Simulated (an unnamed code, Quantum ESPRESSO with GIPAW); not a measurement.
# From a field gradient to a quadrupolar line: 27Al in BaAlF5

A plane-wave PAW calculation (PBEsol, the unnamed code) gives this electric field gradient, in 10²¹ V/m² and Cartesian axes, at one Al site of BaAlF5 (atom 5; AlF6; site symmetry 1):

```
      0.6634       -0.5568       -0.2678
     -0.5568       -0.7248       -0.9725
     -0.2678       -0.9725        0.0614
```

27Al has spin 5/2, Q = 0.1466 barn and |γ|/2π = 11.1031 MHz/T. The cell is the P2_12_12_1 form of a database entry, atoms relaxed, static and at 0 K, with no spin-orbit coupling beside its heavy atoms. The PAW files were made for PBE.

**Task.** Find C_Q, η_Q and ν_Q, and the shift and width of the central transition under fast MAS at 11.7 T and 18.8 T.

1. The tensor is symmetric and traceless. Its eigenvalues, ordered by size, are V_xx = 0.6714, V_yy = 0.8783 and V_zz = -1.5498.

2. η_Q = (V_xx − V_yy)/V_zz = 0.134.

3. C_Q = eQV_zz/h. One unit of 10²¹ V/m² with one barn gives 24.18 MHz, so C_Q = 24.18 × 0.1466 × −1.5498 = -5.494 MHz. A spectrum shows its size, not its sign.

4. ν_Q = 3C_Q/[2I(2I−1)] = 0.824 MHz in size, and P_Q = |C_Q|√(1 + η²/3) = 5.510 MHz.

5. The resonances lie at ν0 = 129.91 and 208.74 MHz, so ν_Q/ν0 is 0.006 at most and second order holds. The centre of gravity moves by δ_Q = −(3/40)(P_Q/ν0)² F × 10⁶ ppm, with F = [I(I+1) − 3/4]/[I²(2I−1)²] = 0.08: -10.8 ppm at 11.7 T and -4.18 ppm at 18.8 T.

6. Summing the second-order term over orientations gives a full width of 24.0 ppm (3.1 kHz) and 9.30 ppm (1.9 kHz). In ppm both fall as 1/B²: (11.7/18.8)² = 0.387. The spinning rate must pass the static width for this shape to show cleanly.

Run time: 25 s on 4 threads of Arm Neoverse V1, shared host (unnamed code, SCF and fields at the nuclei, PBEsol, BaAlF5, 28 atoms, k-mesh 4×3×2, cutoff 420 eV).

[Banner, clock, file and message-heading lines were taken out of the pw.x and gipaw.x logs.]

[Logs are printed without paths, hosts, clocks, repeated set-up lines and the standing remarks that a program may print on its own settings, such as how far it seeks lower states.]

[Hosts, paths, dates, database ids (printed as entryN), source tags and the programs' standing remarks are cut or masked in the printed files.]

[This study's Quantum ESPRESSO runs used a patched development version (8.0dev).]
